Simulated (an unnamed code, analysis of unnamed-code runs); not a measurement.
# Charge state 0 of Mg_i (7-fold void) in MgB2C2 (Pnnm), part 2 of 2

How does the lattice of MgB2C2 (Pnnm) respond to Mg_i (7-fold void) at charge 0, and which states lie at the filling edge? The model is a cell of 60 host atoms with 1 Mg put in.

unnamed code; plane-wave PAW DFT, PBEsol; relaxation and single points of a defect supercell.

So far: Starting point; Geometry, PBEsol.

## 3. Single point on the relaxed structure

Level of this step: plane-wave PAW DFT, PBEsol; single point of a neutral defect supercell on the structure relaxed with PBEsol; PAW set soft_1 (unnamed code).

This run also reports how far each state near the gap is spread, and the spin density at the nuclei.

q0_M2.point/input.yaml reads:

```yaml
crystal:
  checkpoint: "../q0_M2.relax_smeared.run"
  host: checkpoint
basis:
  ecutwfc: 420
  xc_grid: 2
hamiltonian:
  xc: pbesol
  pseudopotentials: { kind: paw, paw: { folder: soft_1 }, xc_functional: pbe }
kpoints:
  mp_grid: { grid: [1, 1, 1] }
magnetization:
  spin_polarized: true
  initial_magnetization: 2
  spin_locking: { lock_magnetization: hard }
scf:
  occupations: { method: fermi_dirac, width: 0.01 }
  max_iter: 100
output:
  forces: true
  eigenvalues: true
  charged_corrections:
    epsilon: [10.49, 6.47, 9.36]
    static_epsilon: [15.97, 10.3, 13.23]
    defect_position: [0.769781, 0.184633, 0.167734]
  eigenstates: { localisation: true }
  populations: true
  efg: {}
  band_densities: [{ bands: [v1, v1] }, { bands: [c1, c1] }]
  write_density: true
  write_potential: true
  volumetric_format: npy
checkpoint:
  read: "../q0_M2.relax_smeared.run"
  write: "../q0_M2.point.run"
  compress: false
  write_wavefunctions: false
  write_every: 100000
```

Started as:

```console
$ dft run input.yaml --threads 4 --pin off --max-ram 7536MiB --backend cpu --events-out ev --progress --plain --runs-dir out
```

Numbers of over 12 decimals in the logs are rounded to 6 here.

The program printed:

```text
[...]
Warning: at least one further symmetry operation maps every atom of the structure, as the run holds it, onto an atom to within 2.36e-5 (fractional), and is not used: no operation is sought that the atoms, as the run holds them, miss by more than 2.00e-5, [...]
crystal.checkpoint: the structure is that of <dir>, a `relax` run, at its step 6: its result, under pbesol at a charge of 0 e; 61 atoms read, 0 with a starting moment; crystal.structure_sha256 for this input is
[...]
Crystal: 61 atoms, lattice volume = 549.435 Å³
Basis set: ecut = 420 eV, 10723 PW (Γ), exchange–correlation on 120×120×120 points (8 copies of the dense FFT grid, shifted against one another)
Bands: 211, of which v1, the nominal top of the filled ones, is band 149 counted from 1 (148 counted from 0)
Symmetry: 1 space group operations
[...]
k-points: 1
[...]
Stability of the state it starts from, as read at its close in the collinear treatment: not read negative (Ritz values of 1 − χ₀K, real part plus size of imaginary part, from 1.1 to 1.7, by its mixing steps under no symmetry); [...]
Starting moments: Σ|m| = 2 μB on 61 of 61 sites; this step starts from the density that it was given
[...]
SCF iter   1: F=—  HF=-34448.628216 eV  |F-HF|=—  |Δ(HF+E_count)|=         —  Δρ=1.12e-6 (↑1.12e-6 ↓1.10e-6)  dr2=3.67e-8  dr2_m=8.52e-11  M=2.000 μB ∫|m|=2.212 μB  β_m=0.30  ethr=3.89e-11  ⟨swp⟩=5.0  Hψ=1012  notcnv=0
[...]
SCF iter   2: F=-34448.628216 eV  HF=-34448.628216 eV  |F-HF|=5.37e-9  |Δ(HF+E_count)|=   2.15e-9  Δρ=7.93e-7 (↑7.90e-7 ↓7.93e-7)  dr2=1.78e-8  dr2_m=5.09e-11  M=2.000 μB ∫|m|=2.212 μB  ethr=1.23e-11  ⟨swp⟩=7.0  Hψ=1787  notcnv=0
SCF 1 converged in 2 iterations: F = -34448.628216 eV  dr2 = 1.78e-8
[...]
SCF converged after 2 iterations
[...]
Magnetization: 2.0000 μB (150.0000 up, 148.0000 down)
Absolute magnetization: 2.2129 μB (∫|ρ↑−ρ↓|, with the PAW one-centre terms)
[...]
Per-site moments (μB) at R_I (Å): [(0.00336586, 0.955059), (0.00336576, 0.955059), (0.00350667, 0.932380), [... 58 left out ...]
Free energy (F): -34448.628216 eV
[...]
Internal energy: -34448.628216 eV  (E = F + TS)
E sigma→0 (E₀):  -34448.628216 eV
Fermi energy:    9.632739 (↑ 9.809689, ↓ 9.113030) eV
[...]
--- Forces (eV/Å), atoms counted from 1 ---
  atom   1  Mg     0.00100246    -0.00118297    -0.00003586
  atom   2  Mg    -0.00098151     0.00096436    -0.00017024
  [... 3 atoms left out ...]
  atom   6  B      0.00099861    -0.00184263    -0.00000122
  [... 3 atoms left out ...]
  atom  10  B      0.00036449    -0.00144609     0.00044490
  [... 1 atom left out ...]
  atom  12  B     -0.00079947     0.00189359     0.00032330
  atom  13  C     -0.00287728     0.00118555     0.00040351
  [... 1 atom left out ...]
  atom  15  C      0.00310979    -0.00033194     0.00025525
  [... 2 atoms left out ...]
  atom  18  C      0.00084297    -0.00111295     0.00108595
  [... 11 atoms left out ...]
  atom  30  B      0.00057211    -0.00059140    -0.00086823
  [... 1 atom left out ...]
  atom  32  B     -0.00075775     0.00109655    -0.00030967
  [... 5 atoms left out ...]
  atom  38  C      0.00034124    -0.00105028    -0.00100449
  [... 22 atoms left out ...]
  atom  61  Mg     0.00083871     0.00068311     0.00031880
  max |Σ_I F_I| component: 7.66e-7 eV/Å
--- PAW observables at the nuclei: V_zz in 10²¹ V/m², potentials from the cell's mean, atoms counted from 1 ---
  [... 10 lines on atoms farther from the defect left out ...]
  atom   6  B  V_zz =    +2.519251   η = 0.1474   by run symmetry: allowed
            electrostatic potential = -325.269352 V   contact ρ = 482.176695 e/Å³   contact ρ_s (e/Å³): all electrons +0.016951, valence +0.062154
  [... 6 lines on atoms farther from the defect left out ...]
  atom  10  B  V_zz =    +2.384197   η = 0.3366   by run symmetry: allowed
[...]
atom  12  B  V_zz =    +2.384119   η = 0.3366   by run symmetry: allowed
[...]
atom  13  C  V_zz =    +2.848783   η = 0.0110   by run symmetry: allowed
[...]
atom  15  C  V_zz =    +2.849346   η = 0.0108   by run symmetry: allowed
[...]
atom  18  C  V_zz =    +3.195973   η = 0.2530   by run symmetry: allowed
[...]
atom  30  B  V_zz =    +2.384285   η = 0.3367   by run symmetry: allowed
[...]
atom  32  B  V_zz =    +2.384150   η = 0.3366   by run symmetry: allowed
[...]
atom  38  C  V_zz =    +3.195923   η = 0.2531   by run symmetry: allowed
[...]
atom  61  Mg V_zz =    -2.620783   η = 0.5174   by run symmetry: allowed
[...]
--- Band table (eV) ---
[...]
--- Löwdin populations: 61 sites ---
  site symbol       q [e]    m [muB]
     0     Mg      8.3161     0.0024
     1     Mg      8.3161     0.0024
  [... 3 atoms left out ...]
     5      B      3.2969     0.1190
  [... 3 atoms left out ...]
     9      B      3.3289     0.1063
  [... 1 atom left out ...]
    11      B      3.3290     0.1063
    12      C      4.6670    -0.0105
  [... 1 atom left out ...]
    14      C      4.6670    -0.0105
  [... 2 atoms left out ...]
    17      C      4.6040    -0.0045
  [... 11 atoms left out ...]
    29      B      3.3289     0.1063
  [... 1 atom left out ...]
    31      B      3.3289     0.1063
  [... 5 atoms left out ...]
    37      C      4.6040    -0.0045
  [... 22 atoms left out ...]
    60     Mg      8.3315     0.0172
  spilling = 0.005294 (of n_electrons = 298.000000)
--- Band densities, each state counted as filled ---
  window                                       electrons  max residual (eV)  cut levels
  bands: [v1, v1]                    1.000000 + 1.000000             1.9e-5           0
  bands: [c1, c1]                    1.000000 + 1.000000             2.3e-5           0
```

Wall time 8.8 s (4 threads of Arm Neoverse V2, shared host); peak memory 0.9 GiB.

From eigenstates.tsv, first k-point; energies on the run's zero. The participation number counts the atoms that a state is spread over, of 61; bands count from 0.

```
spin  band  energy (eV)  occupation  participation  largest share on  share
down   142        7.275        1.00           33.2               C33   0.05
down   143        7.283        1.00           30.1               C56   0.06
down   144        7.402        1.00           49.6               C57   0.04
down   145        7.906        1.00           46.2               C34   0.03
down   146        7.986        1.00           46.0               C58   0.03
down   147        8.484        1.00           44.5               C57   0.03
down   148        9.744        0.00           35.1               B26   0.05
down   149        9.763        0.00           31.6                B6   0.07
down   150       10.215        0.00           41.2               B49   0.05
down   151       10.585        0.00           45.2              Mg61   0.06
down   152       10.800        0.00           31.3               B10   0.06
  up   144        7.385        1.00           47.8               C57   0.04
  up   145        7.883        1.00           46.3               C34   0.03
  up   146        7.963        1.00           46.0               C58   0.03
  up   147        8.471        1.00           44.6               C57   0.03
  up   148        9.513        1.00           35.5               B26   0.05
  up   149        9.519        1.00           31.6                B6   0.07
  up   150       10.096        0.00           39.0               B49   0.05
  up   151       10.487        0.00           44.8              Mg61   0.06
  up   152       10.626        0.00           31.2               B10   0.06
  up   153       10.789        0.00           31.8                B6   0.07
  up   154       11.026        0.00           33.8                B9   0.06
```

Under PBEsol at the zone centre alone, the highest filled state is spin up, spread over 32 of 61 atoms, and the lowest empty one, 0.22 eV above it, is spin down, spread over 35 of 61 atoms.

Löwdin populations of the atoms near the centre, and their excess over far atoms of the same element, which can also hold differences between inequivalent host sites (the log counts sites from 0):

```
atom  distance from the centre (Å)  electrons  excess
Mg61                          0.50      8.332   0.012
  B6                          2.08      3.297   0.107
 C38                          2.18      4.604  -0.023
 C18                          2.19      4.604  -0.023
 C13                          2.20      4.667   0.040
 C15                          2.20      4.667   0.040
 B32                          2.20      3.329   0.139
 B12                          2.21      3.329   0.139
```

The atoms' spheres hold 0.52 of the 2 μB, none over 0.03 μB.

Isotropic hyperfine couplings from the contact spin densities (Fermi contact term with core polarisation, no dipolar part), the largest:

```
atom  isotope  distance from the centre (Å)  contact spin density (e/Å³)  A (MHz)
Mg61     25Mg                          0.50                        0.434     -8.8
 C13      13C                          2.20                      -0.0536     -4.5
 C15      13C                          2.20                      -0.0536     -4.5
 C18      13C                          2.19                      -0.0472     -3.9
 C20      13C                          2.96                      -0.0472     -3.9
 C38      13C                          2.18                      -0.0472     -3.9
 C40      13C                          2.95                      -0.0472     -3.9
 C14      13C                          4.18                      -0.0418     -3.5
 C16      13C                          3.21                      -0.0418     -3.5
 C60      13C                          4.93                      -0.0335     -2.8
```

Spin density in the ab plane at fractional z = 0.168, through the centre, with atoms of Mg and B and C within 0.45 Å of it.

Ten even steps from '_' (-0.009 e/Å³) to '@' (0.057 e/Å³), each cell a mean:
```
......::::--::..................::::::++##==::..
..............................::--==++====--....
....................::::......::--++##@@==......
....................::::......::--==++##**::....
......................--::....::::--======::____
::__................__::::__..::::------::..____
--::......................__..::--------::......
::::......................__..--++++==--::......
::::..........................--%%%%++--::......
..............................::++%%**==::::....
..........::::::............--++++----::::::....
..........::====--::........::++##==............
............==##++::........::--====::..........
......::::----====::..........::::::::..........
......::--++%%**::............................::
......::--++##%%++::....__..................::::
......::--==++++==::________......::::........::
..__..::----====--::________......::::::....__..
____..--======--::..__..::........::::::....____
......--**##++--::......::::..................__
__....::**@@##==::........::....................
......::--++++==::::................::::........
....::--**++::::::..................::--::::....
....::--++**--......................--++++--::..
```
Columns run along a (8.5 Å), rows up along b (8.5 Å). Atoms in or near the plane, at fractional coordinates: Mg at (0.99, 0.51), Mg at (0.51, 0.99), B at (0.29, 0.41), B at (0.82, 0.93), B at (0.20, 0.08), B at (0.68, 0.57), C at (0.01, 0.22), C at (0.49, 0.72), C at (0.49, 0.28), C at (0.01, 0.78), Mg at (0.75, 0.25).

Valence density in the ab plane at fractional z = 0.168, through the centre, with atoms of Mg and B and C within 0.45 Å of it. It is the smooth field of the valence electrons, not physical close to the nuclei.

Ten steps, logarithmic in the rise over the least value, from '0' (0 e/Å³) to '9' (23 e/Å³), each cell a mean:
```
000011111017994112222211
100000000003663012222221
210000000111121001223333
321000000122110000112344
432100001233310000001244
443100001244431000000134
443100000234442100000013
222100000123443211000011
111100000012333321100001
110000000001223322210134
730011100000112222211279
961112211000011122211169
861112222110000112211037
421012222211100011110002
100011223332210000000011
110001123344321112100122
321000012344432157731233
432100001234442159972234
443210000123432137973234
444321000012222112541123
333322110001111100110012
122322211001110000100001
111222221026630011111000
001112221138972112221100
```
Columns run along a (8.5 Å), rows up along b (8.5 Å). Atoms in or near the plane, at fractional coordinates: Mg at (0.99, 0.51), Mg at (0.51, 0.99), B at (0.29, 0.41), B at (0.82, 0.93), B at (0.20, 0.08), B at (0.68, 0.57), C at (0.01, 0.22), C at (0.49, 0.72), C at (0.49, 0.28), C at (0.01, 0.78), Mg at (0.75, 0.25).

Electrostatic potential energy in the ab plane at fractional z = 0.168, through the centre, with atoms of Mg and B and C within 0.45 Å of it. With pseudopotentials it is smooth inside the atoms' cores, unlike the true potential.

Ten even steps from '0' (-60 eV) to '9' (12 eV), each cell a mean:
```
999999999971004898435899
999999999986215898533689
999999999998777899744588
589999999999999999987775
148999999976899999999962
027999999952379999999983
457999999951048999999997
889999999984248889999999
999999999998777557999888
789999999999997434799754
168999999999998533698610
038998889999999865799720
027996457999999988899861
568996335899999999999987
889998434788999988999999
999999866764689876789999
789999998841268840168986
258999999961148830027873
027999999986458861006872
336878999999889986337886
777645799999999999888999
998633589987789999999999
999743479862268999999999
999986689850016998778999
```
Columns run along a (8.5 Å; values clipped at the 3rd and 97th percentile), rows up along b (8.5 Å). Atoms in or near the plane, at fractional coordinates: Mg at (0.99, 0.51), Mg at (0.51, 0.99), B at (0.29, 0.41), B at (0.82, 0.93), B at (0.20, 0.08), B at (0.68, 0.57), C at (0.01, 0.22), C at (0.49, 0.72), C at (0.49, 0.28), C at (0.01, 0.78), Mg at (0.75, 0.25).

From the caveats of place-levels on the PBEsol run of this state at the zone centre alone, each cut to its opening words:

- charge 0 (2 μB): its only k-point is the zone centre, where a defect's energies can be off by tenths of an eV or more
- charge 0 (2 μB): its displacements don't fall off away from the defect: farther atoms stand 0.094 Å off the host's places

## 4. What came out

```yaml
charge: 0
total_moment: 2.00 μB, locked in the input
energy_gained_in_the_first_finished_relaxation_of_this_state_as_set_up: 3.43 eV, from the start as set up
largest_displacement_from_the_places_given_at_the_start: 0.50 Å
neighbours_of_mg61: C 2.14, C 2.14, B 2.29, B 2.29, B 2.29, B 2.29 Å
highest_filled_state_at_the_first_k_point: spin up, spread over 32 of 61 atoms
lowest_empty_state_at_the_first_k_point: 0.22 eV above it, spin down, spread over 35 of 61 atoms
```

In words: At charge 0 the cell relaxes by 3.43 eV from its start (a figure that depends in part on that start) in its first finished relaxation; after the last one (PBEsol) atoms stand up to 0.50 Å from the places given at the start; at the first k-point the highest filled state is spread over 32 of 61 atoms and the lowest empty one lies 0.22 eV above it. place-levels (PBEsol) holds charge 0 at 2 μB (lowest) and 0 μB (0.06 eV over the lowest), and puts (+1/0) at 0.95 eV above the valence top, with a gap of 1.25 eV. The energy fell by 3.431 eV from the randomly displaced start; against the sites as typed, Mg61 ends farthest off, by 0.50 Å, once the mean shift is taken out. Under PBEsol the spin or a carrier reads as spread out; as far as it is, those hyperfine couplings shrink as the cell grows and aren't those of a centre alone. Keep in mind: sampling at the zone centre alone can move energies of charged and open-shell states by tenths of an eV or more in cells of this size; the images are only 8.3 Å apart; PBEsol makes the gap too small and tends to spread out bound carriers.

[Logs are printed without paths, hosts, clocks, repeated set-up lines and the standing remarks that a program may print on its own settings, such as how far it seeks lower states.]

[Hosts, paths, dates, database ids (printed as entryN), source tags and the programs' standing remarks are cut or masked in the printed files.]

[A defect's name tells the site on which it was built; relaxed atoms can leave that site.]

[For some hosts the program warned that the k-mesh of the response run may be too coarse for force constants and the static dielectric constant; such warnings are not shown here.]
